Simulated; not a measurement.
# The (111) face of fcc Rh (9-atom slab): surface electronic structure, part 2 of 3

How far below the vacuum do the levels of the (111) face of fcc Rh (9-atom slab) lie, and where along the normal do they sit?

DFT, PBEsol, plane-wave PAW, default files, scalar-relativistic.

So far, work function, upper face (eV): step 3 (relaxing the atoms) 5.30.

## Step 4: Bands by layer

The main run: bands along the zone's path, each state's share in the top and middle regions, the DOS and the planar potential.

Input file input.yaml:

```yaml
crystal:
  lattice:
    - [2.6839652093, 0.0, 0.0]
    - [1.3419826047, 2.3243820541, 0.0]
    - [0.0, 0.0, 30.5315873341]
  atoms:
    - { symbol: Rh, position: [0.0, 0.0, 0.7839778795] }
    - { symbol: Rh, position: [0.3333333333, 0.3333333333, 0.7141434229] }
    - { symbol: Rh, position: [0.6666666667, 0.6666666667, 0.6432930769] }
    - { symbol: Rh, position: [0.0, 0.0, 0.571776432] }
    - { symbol: Rh, position: [0.3333333333, 0.3333333333, 0.5] }
    - { symbol: Rh, position: [0.6666666667, 0.6666666667, 0.428223568] }
    - { symbol: Rh, position: [0.0, 0.0, 0.3567069231] }
    - { symbol: Rh, position: [0.3333333333, 0.3333333333, 0.2858565771] }
    - { symbol: Rh, position: [0.6666666667, 0.6666666667, 0.2160221205] }
kpoints:
  mp_grid: { grid: [18, 18, 1] }
scf:
  occupations: { method: fermi_dirac, width: 0.05 }
  n_extra_bands: 9
hamiltonian:
  xc: pbesol
  pseudopotentials: { kind: paw }
output:
  forces: true
  write_potential: true
  volumetric_format: []
  efg: { contact_densities: true }
  dos:
    projected: true
    de: 0.05
    e_range: [-30, 12]
    method: { smearing: { sigma: 0.15, scheme: gaussian } }
  eigenstates:
    kpoints:
      - [-0.33333333, 0.33333333, 0.0]
      - [-0.36666667, 0.31666667, 0.0]
      - [-0.4, 0.3, 0.0]
      - [-0.43333333, 0.28333333, 0.0]
      - [-0.46666667, 0.26666667, 0.0]
      - [0.5, 0.25, 0.0]
      # [... 40 more points ...]
      - [-0.36666667, 0.26666667, 0.0]
      - [-0.35, 0.3, 0.0]
    e_range: [-8.0, 4.0]
    unfold:
      supercell_matrix: [[1, 0, 0], [0, 1, 0], [0, 0, 1]]
      layers:
        axis: 3
        edges: [0.08501, 0.321282, 0.39474, 0.60526, 0.678718, 0.914989]
```

Launch:

```
dft run input.yaml --threads 4 --pin off --max-ram 12288MiB --backend cpu --events-out ev --progress --plain --runs-dir out
```

Numbers of over 12 decimals in the logs are rounded to 6 here.

The program printed:

```text
[...]
Rh: output.efg is read without spin–orbit coupling, which moves field gradients at and beside such atoms by some per cent and up to a factor of two; PAW files take it under magnetization.noncollinear and magnetization.spin_orbit
[...]
Crystal: 9 atoms, lattice volume = 190.473 Å³
Basis set: ecut = 420 eV, 3781 PW (Γ), exchange–correlation on 36×36×432 points (8 copies of the dense FFT grid, shifted against one another)
Bands: 86, of which v1, the nominal top of the filled ones, is band 77 counted from 1 (76 counted from 0)
Symmetry: 12 space group operations
[...]
k-points: 37 of 324
[...]
SCF iter   1: F=—  HF=-57046.880162 eV  |F-HF|=—  |Δ(HF+E_count)|=         —  Δρ=1.07e-2  dr2=1.59e0  ethr=1.77e-3  ⟨swp⟩=7.7  Hψ=13647  notcnv=0  defer=7
[...]
SCF iter   9: F=-57046.840919 eV  HF=-57046.840919 eV  |F-HF|=1.22e-8  |Δ(HF+E_count)|=   1.93e-7  Δρ=2.71e-6  dr2=3.16e-8  ethr=6.54e-11  ⟨swp⟩=13.4  Hψ=26082  notcnv=0
SCF 1 converged in 9 iterations: F = -57046.840919 eV  dr2 = 3.16e-8
[...]
SCF converged after 9 iterations
Free energy (F): -57046.840919 eV
[...]
Internal energy: -57046.735125 eV  (E = F + TS)
E sigma→0 (E₀):  -57046.788022 eV
Entropy (-TS):   -0.105793 eV (-11.755 meV/atom)
Fermi energy:    12.622866 eV
[...]
--- Forces (eV/Å), atoms counted from 1 ---
  atom   1  Rh     0.00000000    -0.00000000     0.02384890
  atom   2  Rh    -0.00000000     0.00000000    -0.02798384
  atom   3  Rh     0.00000000    -0.00000000     0.01781834
  atom   4  Rh     0.00000000    -0.00000000    -0.12465841
  atom   5  Rh     0.00000000     0.00000000     0.00000000
  atom   6  Rh    -0.00000000     0.00000000     0.12465841
  atom   7  Rh    -0.00000000     0.00000000    -0.01781834
  atom   8  Rh     0.00000000    -0.00000000     0.02798384
  atom   9  Rh     0.00000000     0.00000000    -0.02384890
  max |Σ_I F_I| component: 1.73e-18 eV/Å
--- PAW observables at the nuclei: V_zz in 10²¹ V/m², potentials from the cell's mean, atoms counted from 1 ---
  atom   1  Rh V_zz =    +3.788280   η = 0.0000   by run symmetry: allowed
            electrostatic potential = -7019.448922 V   contact ρ = 788680.678061 e/Å³
  atom   2  Rh V_zz =    +0.098739   η = 0.0000   by run symmetry: allowed
            electrostatic potential = -7019.012767 V   contact ρ = 788683.722282 e/Å³
  atom   3  Rh V_zz =    +0.465793   η = 0.0000   by run symmetry: allowed
            electrostatic potential = -7019.072984 V   contact ρ = 788684.150993 e/Å³
  atom   4  Rh V_zz =    -0.351408   η = 0.0000   by run symmetry: allowed
            electrostatic potential = -7019.116957 V   contact ρ = 788683.429452 e/Å³
  atom   5  Rh V_zz =    -0.406331   η = 0.0000   by run symmetry: allowed
            electrostatic potential = -7019.112006 V   contact ρ = 788683.187277 e/Å³
  atom   6  Rh V_zz =    -0.351408   η = 0.0000   by run symmetry: allowed
            electrostatic potential = -7019.116957 V   contact ρ = 788683.429452 e/Å³
  atom   7  Rh V_zz =    +0.465793   η = 0.0000   by run symmetry: allowed
            electrostatic potential = -7019.072984 V   contact ρ = 788684.150993 e/Å³
  atom   8  Rh V_zz =    +0.098739   η = 0.0000   by run symmetry: allowed
            electrostatic potential = -7019.012767 V   contact ρ = 788683.722282 e/Å³
  atom   9  Rh V_zz =    +3.788280   η = 0.0000   by run symmetry: allowed
            electrostatic potential = -7019.448922 V   contact ρ = 788680.678061 e/Å³
--- Band table (eV; the first three rows and the last of 37) ---
  k-point 0: bands = [... 73 lower, 11.5427, 11.5971, 11.5971, 11.6750, 11.6750, 11.9501, 11.9501, 12.3261, ... 5 higher]
  k-point 1: bands = [... 73 lower, 11.4921, 11.6262, 11.6554, 11.6849, 11.7375, 11.8202, 11.9713, 12.1229, ... 5 higher]
  k-point 2: bands = [... 73 lower, 11.3310, 11.3601, 11.5506, 11.6310, 11.6912, 11.8182, 11.8197, 12.0210, ... 5 higher]
  k-point 36: bands = [... 73 lower, 12.5325, 12.6829, 12.7812, 12.7812, 12.8937, 12.9938, 12.9938, 13.0350, ... 5 higher]
```

Run time: 19 s. Hardware: 4 threads of Arm Neoverse V2, shared host; peak memory 1 GiB; 75 s of CPU time.

This step gave:

| Item | Value |
| --- | --- |
| free energy | -57046.8409 eV |
| energy at zero smearing | -57046.7880 eV |
| smearing term TS | 0.1058 eV |
| zero of energy | Fermi level |
| share of occupied states in no projected shell | 0.0118 of the occupied states in the window |
| DOS at the Fermi level | 12.82 states/eV/cell |
| work function, upper face | 5.281 eV |
| work function, lower face | 5.281 eV |

A(k,E), total over k along the path and E. Zero: Fermi level.

Ten even steps from '_' (0.1 eV⁻¹) to '@' (22.0 eV⁻¹), each cell a mean:
```
==::......::==::....::::::::::........==++==::::----------==
............::--::::::------::::..::--++==::......::::......
__....::::::----------==--====--::::--==::..::::..::::::..__
----------::::--::::==++****==--::--==--::......::..::..::--
==----::::::--======--::::::------==----::........::::::::==
__..::::::::::====::....__....::====--::....::::::..::::::..
....::::::::----====::......::==++++--::::::......::::::::..
----------....::++****++++++**##**++----::::::::::::::--::--
::::::::::----====**@@@@@@@@@@##++++==++==::....::--::::--::
==--::::--====------++%%@@@@**--::::::::::------::::::::--==
..::--------------====::::::====--::::..................::..
::::::----::::::==--..______..::----::..............::----::
++++++==--======::______________..::::..____........::--==++
========--==++--..______________..::::::......__....::--++==
++==----====::--::..____________::::::::::::::::::::--====++
..::--------::..::::..______..::::::::------::::----==--::..
____________......::::::..::::::....::--====------==--..____
______________..__..::::::::::..__......::----==--::..______
________________..____......____....________......__________
________________..______________..__________________________
__________________..____..____..____________________________
____________________....__....______________________________
```
Columns: k along the path (Å⁻¹) from 0 to 3.69; rows upwards: E (eV) from -7.7 to 0.144.

A(k,E), top over k along the path and E. Zero: Fermi level.

Values in eV⁻¹, 12 rows by 16 columns, each cell a mean:
```
1.52 0.88 0.81 1.84 1.28 1.29 1.61 1.53 1.07 1.19 2.46 1.90 1.24 1.62 1.68 1.59
1.24 1.52 1.52 1.50 1.58 2.11 2.29 2.31 1.71 1.85 1.86 1.05 1.07 1.18 1.17 1.24
1.06 1.07 1.07 1.34 2.19 1.56 1.06 1.24 1.94 1.91 1.50 0.83 0.79 0.88 1.38 1.02
1.58 1.81 1.61 1.85 2.14 1.81 1.26 1.55 2.32 2.62 1.41 1.11 0.92 1.01 1.21 1.59
1.87 1.48 1.68 1.64 2.38 3.69 4.16 3.97 3.15 2.12 1.81 1.36 1.04 1.32 1.59 1.88
1.15 1.39 1.73 1.95 1.64 1.99 2.13 2.09 1.56 1.00 1.06 1.09 1.24 1.01 1.01 1.14
2.03 1.88 1.62 1.40 1.43 0.43 0.17 0.23 0.92 1.32 0.64 0.53 0.53 0.74 1.42 1.92
2.18 1.87 1.99 2.11 1.13 0.17 0.10 0.11 0.53 1.43 1.42 1.01 0.73 1.17 1.81 2.29
0.69 1.05 1.08 0.88 0.94 1.16 0.44 0.83 1.21 1.09 1.55 1.59 1.63 1.63 1.42 0.66
0.08 0.09 0.10 0.28 0.56 0.74 1.25 0.97 0.60 0.63 0.79 1.33 1.57 1.14 0.29 0.08
0.03 0.04 0.04 0.05 0.35 0.50 0.49 0.50 0.49 0.18 0.07 0.12 0.19 0.11 0.05 0.04
0.02 0.02 0.02 0.03 0.08 0.40 0.53 0.48 0.22 0.04 0.03 0.04 0.04 0.04 0.03 0.02
```
Columns: k along the path (Å⁻¹) from 0 to 3.69; rows upwards: E (eV) from -7.7 to 0.144.

A(k,E), middle over k along the path and E. Zero: Fermi level.

Ten even steps from '0' (0.0 eV⁻¹) to '9' (8.6 eV⁻¹), each cell a mean:
```
311002321111211111135322222223
010001221112221112243110111100
001111222233333222241112111210
223332221235653222421111111122
542221233332123223311100011125
012332233210001233211111112121
000012223310001254222111112210
001100124553224654322222222210
222222333589998644443211132122
532223322347875212222222211125
122322222342223432211111111111
122332223310001232111001112331
654333442000000012110000001345
444333430000000002211100012344
433333222000000011221111123444
123333212200000122233322333211
000000111220002211233333332100
000000010013332101112333321000
000000000001110001000011100000
000000001000000010000000000000
000000000100000100000000000000
000000000010001000000000000000
```
Columns: k along the path (Å⁻¹) from 0 to 3.69; rows upwards: E (eV) from -7.7 to 0.144.

Peaks of A(k,E) at the labelled points: for each region the eleven nearest the zero at most, each over 6 % of that point's highest, and the highest may be left out; weight and spread sum the levels within three half widths or 0.3 eV, so near peaks share levels. Peaks of the spectral function, the first 40 of 80 rows:

```tsv
point	weight on	E (eV)	A (1/eV)	weight near the peak	rms spread of levels (eV)
K	total	-4.4	14.94	7	0.112
K	total	-4.28	14.75	8	0.156
K	total	-4.02	9.085	5	0.124
K	total	-3.28	11.85	6	0.105
K	total	-3.1	12.84	7	0.127
K	total	-2.46	13.52	4	0.002
K	total	-1.36	16.55	6	0.047
K	total	-1	8.102	2	0
K	total	-0.08	9.253	5	0.112
K	total	0.16	12.05	9	0.182
K	top	-4.72	2.401	1.38	0.158
K	top	-4.4	2.826	1.095	0.106
K	top	-4	3.273	1.161	0.104
K	top	-3.3	1.799	0.848	0.115
K	top	-3.08	1.944	1.019	0.137
K	top	-2.46	6.385	1.971	0.002
K	top	-1.38	1.819	0.572	0.044
K	top	-1	3.119	0.91	0
K	top	-0.08	2.752	1.231	0.111
K	middle	-5.1	5.362	1.908	0.064
K	middle	-4.72	4.134	1.7	0.142
K	middle	-4.26	7.107	2.712	0.072
K	middle	-3.28	5.885	2.678	0.092
K	middle	-3.12	5.048	3.008	0.119
K	middle	-1.36	7.892	2.911	0.045
K	middle	0.1	3.541	2.54	0.177
Γ	total	-7.2	3.574	1	0
Γ	total	-6.62	4.035	1	0
Γ	total	-6.18	8.746	3	0.05
Γ	total	-5.86	7.243	2	0.011
Γ	total	-3.14	30.76	17	0.153
Γ	total	-2.86	22.85	12	0.119
Γ	total	-2.54	16.14	7	0.175
Γ	total	-1.06	21.61	8	0.057
Γ	total	-0.68	9.232	4	0.138
Γ	total	-0.28	10.8	3	0.01
Γ	total	0.12	7.302	2	0
Γ	top	-6.62	0.916	0.24	0
Γ	top	-6.2	0.99	0.274	0.049
Γ	top	-5.86	2.899	0.889	0.011
```

The DOS has structure finer than the step of the table below, so its rows give means over 0.5 eV, whole bins alone (the curve runs from -9.82 to -0.125 eV). Peaks (eV: height): total -5.42: 15.7, -2.83: 20.2; Rh 4d -5.33: 13.6, -2.83: 18.9, -1.23: 13.0; Rh 5s -5.62: 2.58, -2.83: 0.933; Rh 5p* -2.73: 0.338, -2.12: 0.348.

* holds the states left over by the projection beside any projected weight of its own. Table of DOS by E, zero at the Fermi level; means over each step; values in states/eV/cell:

```tsv
E (eV)	total	Rh 4d	Rh 5s	Rh 5p*
-9.0	0	0	0	0
-8.5	5.5e-4	0	5.5e-4	2.4e-6
-8.0	0.125	2.8e-4	0.124	9.0e-4
-7.5	0.427	0.00456	0.417	0.00573
-7.0	0.691	0.0261	0.651	0.0137
-6.5	1.55	0.569	0.957	0.0263
-6.0	7.74	5.78	1.89	0.0677
-5.5	14.6	12.1	2.29	0.135
-5.0	13.9	12.4	1.28	0.160
-4.5	10.9	10.1	0.567	0.174
-4.0	11.1	10.5	0.448	0.189
-3.5	11.5	10.7	0.615	0.187
-3.0	17.4	16.4	0.800	0.284
-2.5	16.4	15.3	0.772	0.301
-2.0	12.3	11.3	0.747	0.298
-1.5	12.5	11.7	0.587	0.258
-1.0	12.9	12.1	0.567	0.248
-0.5	11.9	11.2	0.494	0.185
```

This run's widths, added to any smearing of the DOS itself: Gaussian 0.1 eV, Lorentzian 0.05 eV plus 0.08 an eV of depth. The intensity by binding energy, zero at the Fermi level; values in % of the maximum within 13 eV:

```tsv
binding energy (eV)	21.2 eV	150 eV	1486.7 eV	5950 eV
-1.0	1.58	1.59	1.57	1.60
-0.5	2.72	2.77	2.71	2.73
0.0	41.6	42.9	40.8	40.4
0.5	72.7	74.6	71.3	70.4
1.0	75.3	76.4	74.7	74.3
1.5	72.7	73.3	72.5	72.5
2.0	73.1	75.5	71.8	72.3
2.5	92.6	94.7	91.1	90.8
3.0	92.1	91.5	92.5	92.6
3.5	66.5	65.4	67.4	68.1
4.0	62.7	61.7	63.5	63.9
4.5	61.2	60.7	61.9	63.1
5.0	66.2	65.7	67.8	71.5
5.5	57.9	56.3	61.3	68.5
6.0	32.0	31.2	34.7	41.6
6.5	11.1	11.3	12.4	17.1
7.0	4.62	5.04	5.38	8.57
7.5	2.65	2.94	3.11	5.16
8.0	1.77	1.90	2.00	3.01
8.5	1.28	1.32	1.39	1.81
9.0	0.984	0.998	1.05	1.28
9.5	0.783	0.789	0.828	0.980
```

Maxima picked by a test of local sharpness, so broad peaks and shoulders can be missing; peaks within 0.45 eV of a curve's cut are left out. Valence peaks, by row:

```tsv
photon energy (eV)	binding energy (eV)	height (% of the maximum within 13 eV)	main shell	its share (%)
21.2	5.05	66.35	Rh 4d	99.9
21.2	2.75	100	Rh 4d	99.92
21.2	1.25	78.09	Rh 4d	99.92
21.2	0.8	75.35	Rh 4d	99.92
150	5	65.84	Rh 4d	97.45
150	2.75	100	Rh 4d	98.92
150	1.25	78.38	Rh 4d	98.8
150	0.75	77.88	Rh 4d	98.84
1487	5.1	68.25	Rh 4d	97.88
1487	2.75	100	Rh 4d	99.07
1487	1.25	77.98	Rh 4d	99.09
5950	5.2	73.16	Rh 4d	87.19
5950	2.8	100	Rh 4d	94.57
5950	1.25	77.79	Rh 4d	94.8
```

The planar mean, electrostatic potential oscillates, so the rows of the table below give means over windows of 2.12 Å about each position, cut where the curve ends. Its maxima inside the range that stand out by 2 % of the span (Å: eV): 7.6: -1.08, 9.8: -1.09, 12.0: -0.787, 14.1: -0.690, 16.4: -0.690, 18.5: -0.787, 20.8: -1.09, 22.9: -1.08. Its minima: 6.6: -26.1, 8.8: -26.4, 10.9: -26.5, 13.0: -26.2, 15.3: -26.5, 17.5: -26.2, 19.6: -26.5, 21.8: -26.4, 23.9: -26.1.

From the Fermi level. Planar mean, electrostatic potential against z; means over each step:

```tsv
z (Å)	planar mean, electrostatic potential (eV)
1.06	5.28
3.18	5.26
5.30	-1.13
7.42	-13.5
9.54	-13.3
11.66	-13.1
13.78	-13.0
15.90	-13.1
18.02	-13.3
20.14	-13.5
22.26	-13.7
24.38	-11.7
26.50	5.08
28.62	5.28
```

Shapes are the site's partial DOS without matrix elements, which overweights lines from ligand s bands. The intensity, Rh L-beta2 by emission energy less the core level's binding energy, zero at the Fermi level; read off at these points:

```tsv
emission energy less the core level's binding energy (eV)	intensity, Rh L-beta2 (% of the unpolarised maximum)
-9.75	7.54
-9.50	8.25
-9.25	9.07
-9.00	10.0
-8.75	11.1
-8.50	12.4
-8.25	14.0
-8.00	15.9
-7.75	18.1
-7.50	20.9
-7.25	24.2
-7.00	28.3
-6.75	33.2
-6.50	38.9
-6.25	45.3
-6.00	52.2
-5.75	59.1
-5.50	65.5
-5.25	71.1
-5.00	75.8
-4.75	79.7
-4.50	82.9
-4.25	85.9
-4.00	88.8
-3.75	91.6
-3.50	94.5
-3.25	97.1
-3.00	99.0
-2.75	99.9
-2.50	99.6
-2.25	98.3
-2.00	96.2
-1.75	93.8
-1.50	90.9
-1.25	87.5
-1.00	83.2
-0.75	77.9
-0.50	71.3
-0.25	63.6
0.00	55.1
0.25	46.6
0.50	38.9
0.75	32.4
1.00	27.1
1.25	22.9
```

Sums over each group's atoms; left-over states aren't shared out by site. Site centres, by row:

```tsv
group	element	shell	occupied states	centre of occupied part (eV)	centre up to the window's top (eV)
layer 1	Rh	5s	0.7559	-3.445	-3.483
layer 1	Rh	4d	8.14	-2.542	-2.583
layer 2	Rh	5s	0.7371	-4.817	-4.836
layer 2	Rh	4d	8.087	-3.21	-3.251
layer 3	Rh	5s	0.7505	-4.649	-4.671
layer 3	Rh	4d	8.1	-3.14	-3.17
middle	Rh	5s	0.7512	-4.589	-4.608
middle	Rh	4d	8.105	-3.073	-3.108
other layers	Rh	5s	3.749	-4.415	-4.442
other layers	Rh	4d	40.54	-3.01	-3.047
```

Window up to -0.1 eV. Shell moments, by row:

```tsv
element	shell	occupied states an atom	centre of occupied part (eV)	rms width of occupied part (eV)	centre up to the window's top (eV)	rms width up to the window's top (eV)
Rh	5s	0.7493	-4.396	2.03	-4.422	2.007
Rh	5p*	0.1459	-2.818	1.651	-2.846	1.635
Rh	4d	8.108	-3.001	1.711	-3.038	1.689
```

The spectra weight each projected shell by its atomic cross section (Dirac–Hartree–Slater) and angular factor, for linear light with the analyser at 54.7° from the polarisation. Broadening, on top of any smearing of the DOS itself: a Gaussian of 0.1 eV and a Lorentzian of 0.05 eV plus 0.08 times the binding energy (full widths), Fermi edge at 300 K. Each atom is damped by exp[−depth/(λ cos θ)], θ = 45° from the normal, λ from the universal curve. Curves are cut 10 eV under the photon energy, above any shell that the free atom's threshold puts out of reach, or at the lower edge of the window: 9.8 eV at 21.2 eV, 9.8 eV at 150 eV, 9.8 eV at 1486.7 eV and 9.8 eV at 5950 eV. A star in tables and legends marks shells that hold the states left over by the projection (1.2 % of the filled ones), a stand-in for orbitals that the files don't project on. Dipole terms alone, which is rough above 3 keV; no background, satellites or final-state effects.

How the area divides among the shells (%):

```tsv
shell	21.2 eV	150 eV	1486.7 eV	5950 eV
Rh 5s	0.0	1.8	1.5	8.9
Rh 4d	99.9	98.1	98.4	90.8
```

(Part 2 of 3 ends here.)

[Logs are printed without paths, hosts, clocks, repeated set-up lines and the standing remarks that a program may print on its own settings, such as how far it seeks lower states.]

[Hosts, paths, dates, database ids (printed as entryN), source tags and the programs' standing remarks are cut or masked in the printed files.]

[Maps of the electrostatic potential energy from the program leave out the sawtooth potential of an applied field or a dipole correction, so their vacuum need not be flat; work functions include it.]
